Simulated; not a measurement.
Records of electronic-structure calculations.

```
! title: Cs (Im-3m, 1 atom in the cell): phonons and vibrational spectra
! method: DFT PBEsol, scalar-relativistic, plane waves, PAW; PAW set soft_1
! program: unnamed code
! settings of one run: cutoff 420 eV, 12×12×12 k-mesh, 4×4×4 q-mesh, Methfessel-Paxton occupations, smearing width 0.2 eV, PAW set soft 1
! cost: 3 runs, 2.3 min in all on 4 threads of Intel Xeon Platinum 8488C (Sapphire Rapids), shared host (the runs of this entry)
! notes: With no gap, or one that is small against the smearing, the frequencies hang on the k mesh and the smearing, most of all near Kohn anomalies. Spin-orbit coupling is left out, which can matter for the heavy elements here. The PAW files were made for PBE and serve the other functionals too. These are harmonic frequencies at zero temperature: anharmonic shifts, linewidths and thermal expansion are left out.
! space group after relaxation (within 0.01 Å): Im-3m
! volume per atom: 109 Å³
! electronic character: no gap on this mesh
! lowest mode on the q mesh (acoustic modes at Γ apart): 5.1 cm⁻¹
! highest frequency on the path or at a solved wavevector: 37.4 cm⁻¹
! zero-point energy per atom: 4.37 meV
! heat capacity at 300 K: 24.9 J/(mol atoms K)
! vibrational entropy at 300 K: 81.7 J/(mol atoms K)
! Debye temperature (second moment): 47 K
! imaginary modes on the 4×4×4 q mesh: none
CELL_PARAMETERS angstrom
-3.00494 3.00494 3.00494
3.00494 -3.00494 3.00494
3.00494 3.00494 -3.00494
ATOMIC_POSITIONS crystal
Cs 0.00000 0.00000 0.00000
```

[Logs are printed without paths, hosts, clocks, repeated set-up lines and the standing remarks that a program may print on its own settings, such as how far it seeks lower states.]

[Hosts, paths, dates, database ids (printed as entryN), source tags and the programs' standing remarks are cut or masked in the printed files.]
